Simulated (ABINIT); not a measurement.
**A GW chain in ABINIT: MgO (P6_3/mmc)**

Wanted: ground state, empty states, screening and self-energy for MgO (P6_3/mmc).

Calculated with ABINIT 10.8.3; LDA and many-body steps on it, plane waves.

### Step 1. The starting structure

It takes space group P6_3/mmc (No. 194, hexagonal). The conventional cell has a = 3.486 Å, b = 3.486 Å, c = 4.178 Å, α = 90.00°, β = 90.00°, γ = 120.00°. Mg has 5 O at 2.01 to 2.09 Å nearest. Nearest to O lie 5 Mg at 2.01 to 2.09 Å. Farther neighbours and most contacts between anions are not listed.

The cell and positions are those that the Materials Project relaxed with its own functionals (PBE, PBE+U or r2SCAN), kept fixed. This is not the form that MgO usually takes at ambient conditions.

### Step 2. Ground state

This step: ABINIT 10.8.3; DFT, LDA, plane waves, norm-conserving pseudopotentials.

The ground-state density comes first.

The input, run.abi:

```
acell 3*1.0 Angstrom
rprim 
  3.486377862706 0.000000000024 0.000000000000
  -1.743188931373 3.019291796283 0.000000000000
  0.000000000000 0.000000000000 4.178041220000
ntypat 2
znucl 12 8
natom 4
typat 1 1 2 2
xred 
  0.666666666667 0.333333333333 0.750000000000
  0.333333333333 0.666666666667 0.250000000000
  0.666666666667 0.333333333333 0.250000000000
  0.333333333333 0.666666666667 0.750000000000
pp_dirpath "pseudos"
pseudos "Mg.upf, O.upf"
ecut 38
ngkpt 6 6 6
nshiftk 1
shiftk 0 0 0
kptopt 1
chksymbreak 0
nband 22
occopt 1
tolvrs 1e-10
nstep 60
prtwf 0
indata_prefix "in"
outdata_prefix "out"
tmpdata_prefix "tmp"
```

Command:

```bash
$ OMP_NUM_THREADS=1 mpirun -n 4 abinit run.abi > log
```

Numbers of over 12 decimals in the logs are rounded to 6 here.

The log of the run:

```text
.Version 10.8.3 of ABINIT. v10.8.2 released Aug 2026.

 Symmetries : space group P6_3/m m c (#194); Bravais hP (primitive hexag.)
================================================================================
 Values of the parameters that define the memory need of the present run
     intxc =       0    ionmov =       0      iscf =       7    lmnmax =       5
     lnmax =       5     mgfft =      45  mpssoang =       3    mqgrid =    3001
     natom =       4  nloc_mem =       1    nspden =       1   nspinor =       1
    nsppol =       1      nsym =      24    n1xccc =    2501    ntypat =       2
    occopt =       1   xclevel =       1
-    mband =          22        mffmem =           1         mkmem =           7
       mpw =        3336          nfft =       72000          nkpt =          28
================================================================================
  Rough estimation (10% accuracy) of disk space for files :
================================================================================

--------------------------------------------------------------------------------
------------- Echo of variables that govern the present computation ------------
--------------------------------------------------------------------------------
 -outvars: echo values of preprocessed input variables --------
            acell      1.8897261259E+00  1.8897261259E+00  1.8897261259E+00 Bohr

      chksymbreak           0
             ecut      3.80000000E+01 Hartree
-          fftalg         312

              ixc       -1012
              kpt      0.00000000E+00  0.00000000E+00  0.00000000E+00
                       1.66666667E-01  0.00000000E+00  0.00000000E+00
                       3.33333333E-01  0.00000000E+00  0.00000000E+00
                       5.00000000E-01  0.00000000E+00  0.00000000E+00
                       1.66666667E-01  1.66666667E-01  0.00000000E+00
                       3.33333333E-01  1.66666667E-01  0.00000000E+00
                       3.33333333E-01  3.33333333E-01  0.00000000E+00
                       0.00000000E+00  0.00000000E+00  1.66666667E-01
                       1.66666667E-01  0.00000000E+00  1.66666667E-01
   [... 17 further rows ...]
                       3.33333333E-01  1.66666667E-01  5.00000000E-01
                       3.33333333E-01  3.33333333E-01  5.00000000E-01
         kptrlatt        6    0    0      0    6    0      0    0    6
          kptrlen      3.95297960E+01
P           mkmem           7
            natom           4
            nband          22
            ngfft          40      40      45
             nkpt          28
            nstep          60
             nsym          24
           ntypat           2
              occ      2.000000  2.000000  2.000000  2.000000  2.000000  2.000000
                       2.000000  2.000000  2.000000  2.000000  2.000000  2.000000
                       2.000000  2.000000  2.000000  2.000000  0.000000  0.000000
                       0.000000  0.000000  0.000000  0.000000
            prtwf           0
            rprim      3.4863778627E+00  2.4000000000E-11  0.0000000000E+00
[...]
spgroup         194

           tolvrs      1.00000000E-10

             xred      6.6666666667E-01  3.3333333333E-01  7.5000000000E-01
[...]
znucl       12.00000    8.00000

================================================================================

 chkinp: Checking input parameters for consistency.

================================================================================
== DATASET  1 ==================================================================
-   mpi_nproc: 4, omp_nthreads: 1 (-1 if OMP is not activated)

--- !DatasetInfo
iteration_state: {dtset: 1, }
dimensions: {natom: 4, nkpt: 28, mband: 22, nsppol: 1, nspinor: 1, nspden: 1, mpw: 3336, }
cutoff_energies: {ecut:  38.0, pawecutdg:  -1.0, }
electrons: {nelect:   3.20000000E+01, charge:   0.00000000E+00, occopt:   1.00000000E+00, tsmear:   1.00000000E-02, }

 Real(R)+Recip(G) space primitive vectors, cartesian coordinates (Bohr,Bohr^-1):
 R(1)=  6.5882993  0.0000000  0.0000000  G(1)=  0.1517842  0.0876327  0.0000000
 R(2)= -3.2941497  5.7056346  0.0000000  G(2)=  0.0000000  0.1752653  0.0000000
 R(3)=  0.0000000  0.0000000  7.8953536  G(3)=  0.0000000  0.0000000  0.1266568
 Unit cell volume ucvol=  2.9678973E+02 bohr^3
 Angles (23,13,12)=  9.00000000E+01  9.00000000E+01  1.20000000E+02 degrees

 getcut: wavevector=  0.0000  0.0000  0.0000  ngfft=  40  40  45
         ecut(hartree)=     38.000   => boxcut(ratio)=   2.00828

--- Pseudopotential description ------------------------------------------------
- Mg Generated using ONCVPSP code by D. R. Hamann
- 12.00000  10.00000  180309                  znucl, zion, pspdat
12 -1012 1 -1 1510                            pspcod,pspxc,lmax,lloc,mmax
     nproj     2     2     0
  pspatm : epsatm=    9.23542517
         --- l  ekb(1:nproj) -->
[...]
pspatm: atomic psp has been read  and splines computed

- O Generated using ONCVPSP code by D. R. Hamann
-  8.00000   6.00000  201201                  znucl, zion, pspdat
12 -1012 2 -1 926                             pspcod,pspxc,lmax,lloc,mmax
     nproj     2     2     1
  pspatm : epsatm=    6.27558587
[...]
solver: {iscf: 7, nstep: 60, nline: 4, wfoptalg: 0, }
tolerances: {tolvrs: 1.00E-10, }

     iter   Etot(hartree)      deltaE(h)  residm     vres2
 ETOT  1  -151.49857675018    -1.515E+02 1.060E-01 9.478E+02
 ETOT  2  -151.50180768647    -3.231E-03 5.146E-02 9.898E+02
 ETOT  3  -151.81747876743    -3.157E-01 7.998E-03 1.834E+01
 ETOT  4  -151.82233283943    -4.854E-03 1.937E-03 6.119E-01
 ETOT  5  -151.82248406095    -1.512E-04 2.316E-03 4.100E-02
 ETOT  6  -151.82249328534    -9.224E-06 6.542E-04 8.436E-04
 ETOT  7  -151.82249351366    -2.283E-07 3.566E-04 1.675E-05
 ETOT  8  -151.82249351790    -4.244E-09 2.126E-04 2.890E-08
 ETOT  9  -151.82249351793    -2.015E-11 7.849E-05 1.991E-10
 ETOT 10  -151.82249351792     3.752E-12 1.423E-04 1.047E-12

 At SCF step   10       vres2   =  1.05E-12 < tolvrs=  1.00E-10 =>converged.

 Cartesian components of stress tensor (hartree/bohr^3)
  sigma(1 1)=  1.70735639E-04  sigma(3 2)=  0.00000000E+00
  sigma(2 2)=  1.70735639E-04  sigma(3 1)=  0.00000000E+00
  sigma(3 3)=  1.76788904E-04  sigma(2 1)= -2.97485859E-15

--- !ResultsGS
iteration_state: {dtset: 1, }
comment   : Summary of ground state results
lattice_vectors:
- [  6.5882993,   0.0000000,   0.0000000, ]
- [ -3.2941497,   5.7056346,   0.0000000, ]
- [  0.0000000,   0.0000000,   7.8953536, ]
lattice_lengths: [   6.58830,    6.58830,    7.89535, ]
lattice_angles: [ 90.000,  90.000, 120.000, ] # degrees, (23, 13, 12)
lattice_volume:   2.9678973E+02
convergence: {deltae:  3.752E-12, res2:  1.047E-12, residm:  1.423E-04, diffor: null, }
etotal    :  -1.51822494E+02
entropy   :   0.00000000E+00
fermie    :   1.07305311E-01
cartesian_stress_tensor: # hartree/bohr^3
- [  1.70735639E-04,  -2.97485859E-15,   0.00000000E+00, ]
- [ -2.97485859E-15,   1.70735639E-04,   0.00000000E+00, ]
- [  0.00000000E+00,   0.00000000E+00,   1.76788904E-04, ]
pressure_GPa:  -5.0826E+00
xred      :
- [  6.6667E-01,   3.3333E-01,   7.5000E-01, Mg]
- [  3.3333E-01,   6.6667E-01,   2.5000E-01, Mg]
- [  6.6667E-01,   3.3333E-01,   2.5000E-01,  O]
- [  3.3333E-01,   6.6667E-01,   7.5000E-01,  O]
cartesian_forces: # hartree/bohr
- [ -9.57893217E-31,   6.08343897E-30,  -0.00000000E+00, ]
- [  6.70525252E-30,   4.60866589E-30,  -0.00000000E+00, ]
- [ -6.06665704E-30,   6.08343897E-30,  -0.00000000E+00, ]
- [  3.19297739E-31,  -1.67755438E-29,  -0.00000000E+00, ]
force_length_stats: {min:   6.15839177E-30, max:   1.67785822E-29, mean:   9.91618720E-30, }

 Integrated electronic density in atomic spheres:
 ------------------------------------------------
 Atom  Sphere_radius  Integrated_density
[...]
4        2.00000          6.27526816
================================================================================

 ----iterations are completed or convergence reached----

 Mean square residual over all n,k,spin=   40.189E-08; max=  14.226E-05
 reduced coordinates (array xred) for    4 atoms
       0.666666666667      0.333333333333      0.750000000000
       0.333333333333      0.666666666667      0.250000000000
       0.666666666667      0.333333333333      0.250000000000
       0.333333333333      0.666666666667      0.750000000000
 rms dE/dt=  4.0281E-29; max dE/dt=  1.0939E-28; dE/dt below (all hartree)
    1       0.000000000000     -0.000000000000      0.000000000000
    2      -0.000000000000      0.000000000000      0.000000000000
    3       0.000000000000     -0.000000000000      0.000000000000
    4       0.000000000000      0.000000000000      0.000000000000

 cartesian coordinates (angstrom) at end:
    1      1.743189     1.006431     3.133531
    2     -1.333e-11     2.012861     1.044510
    3      1.743189     1.006431     1.044510
    4     -1.333e-11     2.012861     3.133531

 cartesian forces (hartree/bohr) at end:
    1     -0.000000     0.000000    -0.000000
    2      0.000000     0.000000    -0.000000
    3     -0.000000     0.000000    -0.000000
    4      0.000000    -0.000000    -0.000000
 frms,max,avg= 6.1877526E-30 1.6775544E-29   0.000E+00  0.000E+00  0.000E+00 h/b

 cartesian forces (eV/Angstrom) at end:
    1     -0.000000     0.000000    -0.000000
    2      0.000000     0.000000    -0.000000
    3     -0.000000     0.000000    -0.000000
    4      0.000000    -0.000000    -0.000000
 frms,max,avg= 3.1818703E-28 8.6263315E-28   0.000E+00  0.000E+00  0.000E+00 e/A
 length scales=  1.889726125908  1.889726125908  1.889726125908 bohr
              =  1.000000000000  1.000000000000  1.000000000000 angstroms
 prteigrs : about to open file out_EIG
 Fermi (or HOMO) energy (hartree) =   0.10731   Average Vxc (hartree)=  -0.40101
 Eigenvalues (hartree) for nkpt=  28  k points:
 kpt#   1, nband= 22, wtk=  0.00463, kpt=  0.0000  0.0000  0.0000 (reduced coord)
  -2.51969   -2.51919   -1.32457   -1.32385   -1.32385   -1.32282   -1.32282   -1.32170
  -0.50254   -0.44847   -0.02726    0.04350    0.04350    0.07801    0.07801    0.10731
   0.23102    0.44784    0.55092    0.55979    0.55979    0.67389
 prteigrs : prtvol=0 or 1, do not print more k-points.

--- !EnergyTerms
iteration_state     : {dtset: 1, }
comment             : Components of total free energy in Hartree
kinetic             :  9.02558112140112E+01
hartree             :  4.82316956968538E+01
xc                  : -2.38486793522920E+01
Ewald energy        : -8.55100303193723E+01
psp_core            :  3.34480817719619E+00
local_psp           : -1.42448212667399E+02
non_local_psp       : -4.18478862669187E+01
total_energy        : -1.51822493517921E+02
total_energy_eV     : -4.13130051194410E+03
band_energy         : -2.74012727464358E+01

 Cartesian components of stress tensor (hartree/bohr^3)
  sigma(1 1)=  1.70735639E-04  sigma(3 2)=  0.00000000E+00
  sigma(2 2)=  1.70735639E-04  sigma(3 1)=  0.00000000E+00
  sigma(3 3)=  1.76788904E-04  sigma(2 1)= -2.97485859E-15

-Cartesian components of stress tensor (GPa)         [Pressure= -5.0826E+00 GPa]
- sigma(1 1)=  5.02321592E+00  sigma(3 2)=  0.00000000E+00
- sigma(2 2)=  5.02321592E+00  sigma(3 1)=  0.00000000E+00
- sigma(3 3)=  5.20130913E+00  sigma(2 1)= -8.75233614E-11

== END DATASET(S) ==============================================================
================================================================================

 -outvars: echo values of variables after computation  --------
           etotal     -1.5182249352E+02
            nband          22
             nkpt          28
          spgroup         194
 [... the other variables as echoed above ...]

 Calculation completed.
```

It took 20 s on 4 MPI ranks of Arm Neoverse V1, shared host; peak memory 0.32 GiB.

This step gave:

```
total energy               : -4131.3005 eV
gap                        : 3.366 eV
k of the valence top       : 0, 0, 0
k of the conduction bottom : 0, 0, 0
least direct gap           : 3.366 eV
pressure                   : -5.083 GPa
```

The gap is direct, at Γ.

The cutoff was set for levels, not for stress, so the pressure can be off by some GPa.

(Part 1 of 3 ends here.)

[Paths, hosts, dates, memory and timing lines, banners, echoed tables and standing remarks are left out of the program output.]

[Logs are printed without paths, hosts, clocks, repeated set-up lines and the standing remarks that a program may print on its own settings, such as how far it seeks lower states.]

[Runs of the session that timed out or met a known fault of the program may be left out.]

[Hosts, paths, dates, database ids (printed as entryN), source tags and the programs' standing remarks are cut or masked in the printed files.]

[G0W0 gaps are taken among the corrected bands and points alone; a level outside them can change the order at an edge.]

[Where the unnamed code stands beside ABINIT at settings called matched, ABINIT's density can come from a denser mesh and the files from another edition; pairs whose starting gaps differed by over 0.03 eV were left out, so agreement reads better than it is.]
